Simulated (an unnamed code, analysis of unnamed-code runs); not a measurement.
# A hop of F in Rb2SiAs2 (Ibam), charge −1, part 3 of 3

Wanted: path and barrier of a jump of F in Rb2SiAs2 (Ibam) at charge −1. The case: F_i hop between interstitial places, in a cell of 40 host atoms with 1 F put in.

unnamed code; plane-wave PAW DFT, PBEsol; nudged elastic band between two relaxed defect structures at fixed charge in a uniform background.

So far, barrier forward (eV): step 4 (nudged elastic band, charge −1) 0.560.

## (5) Single point at the start point, HSE06

A whole band with exact exchange would cost too much, so three single points on the path found stand in. The start is shown; top and end are run alike.

This step: plane-wave PAW DFT, HSE06; single point of a defect supercell on a structure of the PBEsol path.

Contents of qm1.start.hse06/input.yaml:

```yaml
crystal:
  lattice:
    - [0.0, 13.72846988, 6.37153979]
    - [7.22477582, 0.0, 6.37153979]
    - [7.22477582, 13.72846988, 0.0]
  atoms:
    - { symbol: Rb, position: [0.24340726, 0.25214096, 0.90265565] }
    - { symbol: Rb, position: [0.49196174, 0.50919371, 0.1565236] }
    - { symbol: Rb, position: [0.74219352, 0.76780305, 0.38404688] }
[... 2 atom lines left out ...]
    - { symbol: Rb, position: [0.25250036, 0.24300968, 0.60135738] }
[... 1 atom line left out ...]
    - { symbol: Rb, position: [0.76819057, 0.74177677, 0.10537209] }
[... 3 atom lines left out ...]
    - { symbol: Rb, position: [0.85558166, 0.13383005, 0.01801829] }
    - { symbol: Rb, position: [0.13421749, 0.85517012, 0.99207059] }
[... 4 atom lines left out ...]
    - { symbol: Si, position: [0.37259199, 0.87708731, 0.62255853] }
[... 1 atom line left out ...]
    - { symbol: Si, position: [0.87745664, 0.37224231, 0.12726145] }
[... 2 atom lines left out ...]
    - { symbol: Si, position: [0.61733239, 0.13238124, 0.38260916] }
[... 9 atom lines left out ...]
    - { symbol: As, position: [0.12728952, 0.86584025, 0.76553387] }
[... 6 atom lines left out ...]
    - { symbol: As, position: [0.8662652, 0.12691509, 0.24075276] }
    - { symbol: F, position: [0.87504188, 0.87462113, 0.12486835] }
total_charge: -1
basis:
  ecutwfc: 420
  xc_grid: 2
hamiltonian:
  xc: hse06
kpoints:
  mp_grid: { grid: [1, 1, 1] }
scf:
  occupations: { method: fixed }
  max_iter: 150
output:
  forces: true
  eigenvalues: true
checkpoint:
  write: "../qm1.start.hse06.run"
  compress: false
  write_wavefunctions: false
  write_every: 100000
```

The run is started by

```console
$ dft run input.yaml --threads 4 --pin off --max-ram 7536MiB --backend cpu --events-out ev --progress --plain --runs-dir out
```

Numbers of over 12 decimals in the logs are rounded to 6 here.

The log of the run:

```text
[...]
exact exchange: scf.exx.singularity resolves to wigner_seitz, which cuts the screened interaction at the faces of the exchange supercell's Wigner-Seitz cell, so that each pair interacts once, at the shortest of its separations (the periodic images that this [...]
[...]
davidson cushion auto → on  (no smearing: the cushion is to keep the highest requested band from converging to the state above it; pin scf.eigensolver.cushion to override)
Crystal: 41 atoms, lattice volume = 1263.924 Å³
Basis set: ecut = 420 eV, 24677 PW (Γ), exchange–correlation on 216×144×216 points (8 copies of the dense FFT grid, shifted against one another)
Bands: 255, of which v1, the nominal top of the filled ones, is band 212 counted from 1 (211 counted from 0)
Symmetry: 1 space group operations
[...]
k-points: 1
[...]
SCF iter   1: F=—  HF=-135881.555864 eV  |F-HF|=—  |Δ(HF+E_count)|=         —  Δρ=4.65e-3  dr2=3.58e-1  ethr=1.77e-3  ⟨swp⟩=15.0  Hψ=1215  notcnv=0
[...]
Free energy (F): -135944.886182 eV
[...]
Internal energy: -135944.886182 eV  (E = F + TS)
E sigma→0 (E₀):  -135944.886182 eV
Fermi energy:    5.792406 eV
[...]
--- Forces (eV/Å), atoms counted from 1 ---
  atom   1  Rb    -0.03641038     0.01039588    -0.00687008
  atom   2  Rb    -0.04533065     0.01753022    -0.00082711
  atom   3  Rb    -0.02697262     0.06534661    -0.01652401
  [... 2 atoms left out ...]
  atom   6  Rb     0.03600913    -0.01099122    -0.00641336
  [... 1 atom left out ...]
  atom   8  Rb     0.02759982    -0.06481632    -0.01584522
  [... 3 atoms left out ...]
  atom  12  Rb    -0.02730285    -0.06495183     0.01564894
  atom  13  Rb     0.02708451     0.06458795     0.01599796
  [... 6 atoms left out ...]
  atom  20  Si     0.00105779     0.00777761    -0.00026658
  [... 12 atoms left out ...]
  atom  33  As    -0.09243713     0.15824039     0.01031411
  [... 6 atoms left out ...]
  atom  40  As     0.09314416    -0.15538520     0.00943503
  atom  41  F      0.00000222     0.00021742     0.00047250
  max |Σ_I F_I| component: 1.09e-4 eV/Å
--- Band table (eV) ---
[...]
```

Wall time 49 s (4 threads of AMD EPYC 9R45, shared host); peak memory 3.4 GiB; 3.1 min of CPU time.

This step gave:

```yaml
free_energy: -135944.8862 eV
```

## (6) Barrier from single points, HSE06

Analysis of the runs above: barrier from HSE06 single points on the PBEsol path.

It gives:

```yaml
barrier_forward: 0.5802 eV
barrier_backward: 0.5802 eV
end_less_start: 6.61e-5 eV
```

This gives 0.580 eV against the band's 0.560 eV.

## (7) Band with another choice: loose force tolerance

A loose tolerance shows how early the barrier settles.

This step: plane-wave PAW DFT, PBEsol; nudged elastic band between two relaxed defect structures at fixed charge in a uniform background.

Contents of qm1.try0/input.yaml:

```yaml
crystal:
  lattice:
    - [0.0, 13.72846988, 6.37153979]
    - [7.22477582, 0.0, 6.37153979]
    - [7.22477582, 13.72846988, 0.0]
  atoms:
    - { symbol: Rb, position: [0.24340726, 0.25214096, 0.90265565] }
    - { symbol: Rb, position: [0.49196174, 0.50919371, 0.1565236] }
    - { symbol: Rb, position: [0.74219352, 0.76780305, 0.38404688] }
    - { symbol: Rb, position: [0.98870771, 0.01041186, 0.65621364] }
    - { symbol: Rb, position: [0.01079093, 0.98823385, 0.34414482] }
    - { symbol: Rb, position: [0.25250036, 0.24300968, 0.60135738] }
    - { symbol: Rb, position: [0.50964521, 0.49155022, 0.84173642] }
    - { symbol: Rb, position: [0.76819057, 0.74177677, 0.10537209] }
    - { symbol: Rb, position: [0.09433618, 0.40610011, 0.2605903] }
    - { symbol: Rb, position: [0.35153791, 0.65241038, 0.50233778] }
    - { symbol: Rb, position: [0.59200889, 0.90644908, 0.75935768] }
    - { symbol: Rb, position: [0.85558166, 0.13383005, 0.01801829] }
    - { symbol: Rb, position: [0.13421749, 0.85517012, 0.99207059] }
    - { symbol: Rb, position: [0.40653041, 0.09395393, 0.23843127] }
    - { symbol: Rb, position: [0.65274348, 0.35107979, 0.49327776] }
    - { symbol: Rb, position: [0.9068445, 0.59156776, 0.74168898] }
    - { symbol: Si, position: [0.1246057, 0.62520496, 0.3743007] }
    - { symbol: Si, position: [0.37259199, 0.87708731, 0.62255853] }
    - { symbol: Si, position: [0.62561589, 0.12418311, 0.8753828] }
    - { symbol: Si, position: [0.87745664, 0.37224231, 0.12726145] }
    - { symbol: Si, position: [0.13275763, 0.61692731, 0.86720366] }
    - { symbol: Si, position: [0.37582064, 0.8739731, 0.12411204] }
    - { symbol: Si, position: [0.61733239, 0.13238124, 0.38260916] }
    - { symbol: Si, position: [0.87439454, 0.37540632, 0.62557437] }
    - { symbol: As, position: [0.03385669, 0.45665032, 0.87093416] }
    - { symbol: As, position: [0.28333844, 0.7168934, 0.11863825] }
    - { symbol: As, position: [0.51568333, 0.99048269, 0.3771909] }
    - { symbol: As, position: [0.78377141, 0.21549721, 0.62015768] }
    - { symbol: As, position: [0.21602384, 0.78325453, 0.38002012] }
    - { symbol: As, position: [0.457008, 0.033489, 0.63807307] }
    - { symbol: As, position: [0.71733698, 0.28289238, 0.88060896] }
    - { symbol: As, position: [0.99087773, 0.51526692, 0.1161476] }
    - { symbol: As, position: [0.12728952, 0.86584025, 0.76553387] }
    - { symbol: As, position: [0.37040271, 0.12993649, 0.03352385] }
    - { symbol: As, position: [0.62113584, 0.3878167, 0.28362386] }
    - { symbol: As, position: [0.86891365, 0.63043792, 0.53309613] }
    - { symbol: As, position: [0.13035168, 0.36999269, 0.46565106] }
    - { symbol: As, position: [0.38821991, 0.62076628, 0.70686304] }
    - { symbol: As, position: [0.63085179, 0.86850406, 0.96706907] }
    - { symbol: As, position: [0.8662652, 0.12691509, 0.24075276] }
    - { symbol: F, position: [0.87504188, 0.87462113, 0.12486835] }
total_charge: -1
basis:
  ecutwfc: 420
  xc_grid: 2
hamiltonian:
  xc: pbesol
kpoints:
  mp_grid: { grid: [1, 1, 1] }
scf:
  occupations: { method: fixed }
  max_iter: 150
output:
  forces: true
neb:
  images: 3
  f_tol: 0.3
  climbing: true
  initial_path: linear
  max_iterations: 30
  order_check: false
  final_atoms:
    - { symbol: Rb, position: [0.23254005, 0.25781816, 0.89391495] }
    - { symbol: Rb, position: [0.49113212, 0.50829546, 0.15763079] }
    - { symbol: Rb, position: [0.74813534, 0.75706452, 0.39739364] }
[... 2 atom lines left out ...]
    - { symbol: Rb, position: [0.25810982, 0.23231778, 0.61556902] }
[... 1 atom line left out ...]
    - { symbol: Rb, position: [0.75710809, 0.74776805, 0.09731849] }
[... 3 atom lines left out ...]
    - { symbol: Rb, position: [0.86661691, 0.14517408, 0.00684852] }
    - { symbol: Rb, position: [0.14573631, 0.866001, 0.98095798] }
[... 4 atom lines left out ...]
    - { symbol: Si, position: [0.38335136, 0.86768441, 0.61642582] }
[... 1 atom line left out ...]
    - { symbol: Si, position: [0.86800156, 0.38302159, 0.13208214] }
[... 2 atom lines left out ...]
    - { symbol: Si, position: [0.62782829, 0.12318203, 0.37668921] }
[... 9 atom lines left out ...]
    - { symbol: As, position: [0.13422229, 0.8729264, 0.75874752] }
[... 6 atom lines left out ...]
    - { symbol: As, position: [0.87319159, 0.13386461, 0.23368008] }
    - { symbol: F, position: [1.12556019, 1.12499746, -0.12545394] }
```

The log of the run:

```text
[...]
parallel-image band execution: 3 concurrent image workers
NEB image 0
Crystal: 41 atoms, lattice volume = 1263.924 Å³
Basis set: ecut = 420 eV, 24677 PW (Γ), exchange–correlation on 216×144×216 points (8 copies of the dense FFT grid, shifted against one another)
Bands: 255, of which v1, the nominal top of the filled ones, is band 212 counted from 1 (211 counted from 0)
Symmetry: 1 space group operations
k-points: 1
[...]
SCF iter   1: F=—  HF=-134263.827820 eV  |F-HF|=—  |Δ(HF+E_count)|=         —  Δρ=5.71e-3  dr2=5.44e-1  ethr=1.77e-3  ⟨swp⟩=5.0  Hψ=815  notcnv=0  defer=40
[...]
SCF iter  10: F=-134263.629174 eV  HF=-134263.629175 eV  |F-HF|=2.92e-8  |Δ(HF+E_count)|=   9.49e-9  Δρ=8.13e-7  dr2=4.28e-8  ethr=2.36e-11  ⟨swp⟩=4.0  Hψ=718  notcnv=0
SCF 1 converged in 10 iterations: F = -134263.629174 eV  dr2 = 4.28e-8
[...]
NEB image 4
[...]
SCF 2 converged in 10 iterations: F = -134263.629050 eV  dr2 = 3.40e-8
[...]
NEB end point (image 0): max|allowed force component| = 5.443e-3 eV/Å (the criterion of neb.relax_end_points is 6.000e-2)
NEB end point (image 4): max|allowed force component| = 8.345e-3 eV/Å (the criterion of neb.relax_end_points is 6.000e-2)
NEB image 1
[...]
SCF 3 converged in 10 iterations: F = -134262.790781 eV  dr2 = 3.92e-8
NEB image 2
[...]
- { symbol: Rb, position: [0.758378, 0.778411, 0.376843] }
    - { symbol: Rb, position: [0.988038, 0.012225, 0.654105] }
    - { symbol: Rb, position: [0.012622, 0.987646, 0.345127] }
    - { symbol: Rb, position: [0.242456, 0.221630, 0.622120] }
    - { symbol: Rb, position: [0.509165, 0.491081, 0.842371] }
    - { symbol: Rb, position: [0.778749, 0.757911, 0.085865] }
[...]
- { symbol: Rb, position: [0.168910, 0.831555, 0.974093] }
    - { symbol: Rb, position: [0.406631, 0.090974, 0.241263] }
    - { symbol: Rb, position: [0.642006, 0.358302, 0.503813] }
    - { symbol: Rb, position: [0.909278, 0.593626, 0.738627] }
    - { symbol: Si, position: [0.126913, 0.624349, 0.373220] }
    - { symbol: Si, position: [0.379531, 0.867611, 0.616012] }
    - { symbol: Si, position: [0.624743, 0.126499, 0.875025] }
    - { symbol: Si, position: [0.867989, 0.379186, 0.136422] }
    - { symbol: Si, position: [0.132722, 0.620775, 0.862813] }
    - { symbol: Si, position: [0.375913, 0.873347, 0.124213] }
    - { symbol: Si, position: [0.621164, 0.132391, 0.383246] }
    - { symbol: Si, position: [0.873762, 0.375520, 0.626013] }
    - { symbol: As, position: [0.024742, 0.460165, 0.879091] }
    - { symbol: As, position: [0.286177, 0.714076, 0.117737] }
    - { symbol: As, position: [0.540130, 0.975615, 0.363722] }
    - { symbol: As, position: [0.782998, 0.217273, 0.619636] }
    - { symbol: As, position: [0.217667, 0.782603, 0.379604] }
    - { symbol: As, position: [0.460545, 0.024388, 0.635551] }
    - { symbol: As, position: [0.714499, 0.285755, 0.881496] }
    - { symbol: As, position: [0.975982, 0.539772, 0.120131] }
[...]
- { symbol: As, position: [0.129627, 0.369188, 0.467461] }
    - { symbol: As, position: [0.387588, 0.612740, 0.708188] }
    - { symbol: As, position: [0.631078, 0.870630, 0.965997] }
    - { symbol: As, position: [0.860680, 0.139683, 0.254442] }
    - { symbol: F, position: [1.000409, 0.999891, -0.000482] }
[key lines of the parts left out:]
SCF converged after 8 iterations
Free energy (F): -134263.047845 eV
Fermi energy:    6.118924 eV
```

Wall time 41 s (4 threads); peak memory 4 GiB.

The run converged with other settings, drawn as a test and not checked for convergence; the results below rest on the first set.

What was changed: loose force tolerance.

Its highest image lies 0.58 eV above the start; the sound band gave 0.56 eV.

Here the change did no harm: 0.581 eV against the band's 0.560 eV.

## (8) Outcome

```
barrier forward                         : 0.56 eV
barrier backward                        : 0.56 eV
end less start                          : 0.00 eV
hop length                              : 3.19 Å
band iterations, as the log counts them : 9
barrier from single points, HSE06       : 0.58 eV
```

In words: The top of the band lies 0.56 eV above the start and 0.56 eV above the end, which are alike in energy and neighbours. With an assumed prefactor of 1e13 per second it gives one hop a second along this one path at about 220 K; whether such hops link up through the crystal wasn't checked. At the top F41 stands 2.46 Å from its nearest Rb, 0.10 Å closer than at the start. Across functionals on this path (PBEsol 0.560 and HSE06 0.580 eV) the forward values spread by 0.020 eV. The order of the top as a saddle was not checked for all atoms, so a bent path could be lower. No image-charge correction is applied; it largely cancels along a path if the charge stays localised alike. What this leaves open: sampling at the zone centre alone can move energies of charged and open-shell states by tenths of an eV or more in cells of this size.

[Logs are printed without paths, hosts, clocks, repeated set-up lines and the standing remarks that a program may print on its own settings, such as how far it seeks lower states.]

[Hosts, paths, dates, database ids (printed as entryN), source tags and the programs' standing remarks are cut or masked in the printed files.]
